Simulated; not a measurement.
# Charge state −1 of Sc_Zn in ZnS (F-43m), part 2 of 2

Wanted: the geometry of Sc_Zn at charge −1 in ZnS (F-43m), and the states that it brings. We take a cell of 54 host atoms with 1 Zn taken out and 1 Sc put in.

Plane-wave PAW DFT, r2SCAN and PBEsol; relaxation and single points of a defect supercell at fixed charge in a uniform background.

So far: Starting point; Geometry, r2SCAN; Single point.

## Step 3: Single point (continued)

Valence density in the ac plane at fractional y = 0.333, through the centre, with atoms of Zn and Sc within 0.45 Å of it. It is the smooth field of the valence electrons, not physical close to the nuclei.

Ten steps, logarithmic in the rise over the least value, from '_' (0 e/Å³) to '@' (29 e/Å³), each cell a mean:
```
%%##--............--##%%++::..........::==%%%%==::..........::**
----::....::::::::..::----::....::::::....::--::....::::::::..::
....____..::::::::......______..::::::::....______....::::::::..
__________....::::::..__________....::::..____________..::::::..
______________........____________........______________........
..____________....::....____________........______________..::::
++::__________..--++++--..__________..--++==--..__________..--++
@@##--..______..--##@@%%==..________..==**##**==..________..==%%
%%##==............==##%%++::..........::++****++::..........::++
----::....::::::::..::----::....::::::..::--====::....::::::....
....____..::::::::::....____....::::::::..__......__..::::::::..
..________....::::::..__________..::::::..____________..::::::..
..____________........____________........______________........
..____________....::....____________........______________......
==::__________..::==++--..__________..--++++::..__________..--++
@@**::..______..::**@@%%++..________..--##@@##--..________..==%%
@@##==............--##%%**::..........::++%%%%++::..........::**
----::....::::::::..::----::....::::::::..------....::::::::..::
..........::::::::::......__....::::::::..............::::::::..
__________....::::::..__________..::::::....__________..::::::..
______________........____________..........____________........
..____________....::....____________....::..______________..::..
==::__________..::++**==..__________..--++++--..__________::==**
@@**::..______..::**@@%%==..________..--##@@##--..________::++@@
```
Columns run along a (11.4 Å), rows up along c (11.4 Å). Atoms in or near the plane, at fractional coordinates: Zn at (0.00, 0.00), Zn at (0.00, 0.33), Zn at (0.00, 0.67), Zn at (0.33, 0.00), Zn at (0.33, 0.33), Zn at (0.33, 0.67), Zn at (0.67, 0.00), Zn at (0.67, 0.33), Sc at (0.67, 0.66).

## Step 4: Single point on the relaxed structure, PBEsol

PBEsol on the same structure is run to see how far the result rests on the functional, though not on the errors that semilocal functionals share.

The input, qm1_M2.pbesol/input.yaml:

```yaml
crystal:
  checkpoint: "../qm1_M2.relax.run"
  host: checkpoint
total_charge: -1
basis:
  ecutwfc: 420
  xc_grid: 2
hamiltonian:
  xc: pbesol
  pseudopotentials: { kind: paw, paw: { folder: soft_1 }, xc_functional: pbe }
kpoints:
  mp_grid: { grid: [2, 2, 2], shift: [0.5, 0.5, 0.5] }
magnetization:
  spin_polarized: true
  initial_magnetization: 2
  spin_locking: { lock_magnetization: hard }
scf:
  occupations: { method: fermi_dirac, width: 0.01 }
  max_iter: 80
output:
  forces: true
  eigenvalues: true
  charged_corrections:
    epsilon: 6.09
    static_epsilon: 9.21
    defect_position: [0.666667, 0.333333, 0.666667]
checkpoint:
  write: "../qm1_M2.pbesol.run"
  compress: false
  write_wavefunctions: false
  write_every: 100000
```

Launch:

```sh
> dft run input.yaml --threads 4 --pin off --max-ram 15073MiB --backend cpu --events-out ev --progress --plain --runs-dir out
```

Run time: 5.3 min. Hardware: 4 threads of Arm Neoverse V2, shared host; peak memory 6 GiB; 21 min of CPU time.

Under PBEsol at a 2×2×2 shifted mesh the largest force component on this structure is 0.16 eV/Å, so it isn't at rest in these settings.

The largest moments in the atoms' spheres: Sc47 0.51, Zn25 0.01, Zn43 0.01, Zn35 0.01, Zn37 0.01, Zn5 0.01 μB.

From the caveats of place-levels on the r2SCAN run of this state at a 2×2×2 shifted mesh, each cut to its opening words:

- charge −1 (2 μB): it parts from the run at its places by a charge that spreads by about 2.2 Å along one vector (1.6 Å or more is wide), by its potential at epsilon 6.09, taken [...]
- charge −1 (2 μB): a band-filling correction moves a carrier to the host's band edge, which changes its energy by -1.015 eV
- charge −1 (2 μB): its alignment with the host at atomic sites is doubtful: the mean over the far sites moves by +0.0714 eV from their farther parts to their nearer, more than [...]
- charge −1 (2 μB): the host's ions (past the first shell or, of a walk that freed a part, those that it held) aren't shown at rest: they stand up to 0.057 Å off their sites, 1.38 [...]
- charge −1 (2 μB): its moments are held at its close (magnetization.spin_locking), by a field of 0.280 eV a Bohr magneton, and its energy and levels are of the state that this [...]
- charge −1 (2 μB): flagged: stability check not made

## Step 5: Results

| Property | Result |
| --- | --- |
| charge | −1 |
| total moment | 2.00 μB, locked in the input |
| energy gained in the first finished relaxation of this state as set up | 1.09 eV, from the randomly displaced start |
| largest displacement from the ideal sites (r2SCAN) | 0.17 Å |
| neighbours of Sc47 (r2SCAN) | S 2.47, S 2.47, S 2.48, S 2.48, Zn 3.80, Zn 3.80, Zn 3.82, Zn 3.82, Zn 3.84, Zn 3.86, Zn 3.86 Å |
| move of Sc47 off its site | 0.06 Å |
| states at the filling edge | filled in part |

What this shows: At charge −1 the cell relaxes by 1.09 eV from its start (a figure that depends in part on that start) in its first finished relaxation; after the last one (r2SCAN) atoms stand up to 0.17 Å from the ideal sites. place-levels (r2SCAN) holds charge −1 at 2 μB (lowest) and 0 μB (0.08 eV over the lowest), and puts (0/−1) at 2.70 eV (with band filling) above the valence top, with a gap of 2.70 eV. The energy fell by 1.093 eV from the randomly displaced start; against the sites as typed, S22 ends farthest off, by 0.17 Å, once the mean shift is taken out. Under r2SCAN at a 2×2×2 shifted mesh the largest force component on this structure is 0.13 eV/Å, so it isn't at rest in these settings. Against a neutral run at the same places, place-levels reads the difference in charge as wide (2.20 Å where it is widest against the cell, wide from 1.62 Å); the carrier so read can be that of either run. Under r2SCAN at a 2×2×2 shifted mesh, some levels at the filling edge are filled in part, under a smearing of 0.01 eV. Under r2SCAN at a 2×2×2 shifted mesh, the place-levels run that reads this state adds a band-filling term of -1.01 eV, which it does where it finds carriers beyond a band edge of the host. What this leaves open: r2SCAN makes the gap too small and tends to spread out bound carriers; force components of up to 0.13 eV/Å remain in a run at the final settings.

[Logs are printed without paths, hosts, clocks, repeated set-up lines and the standing remarks that a program may print on its own settings, such as how far it seeks lower states.]

[Hosts, paths, dates, database ids (printed as entryN), source tags and the programs' standing remarks are cut or masked in the printed files.]

[A defect's name tells the site on which it was built; relaxed atoms can leave that site.]

[For some hosts the program warned that the k-mesh of the response run may be too coarse for force constants and the static dielectric constant; such warnings are not shown here.]
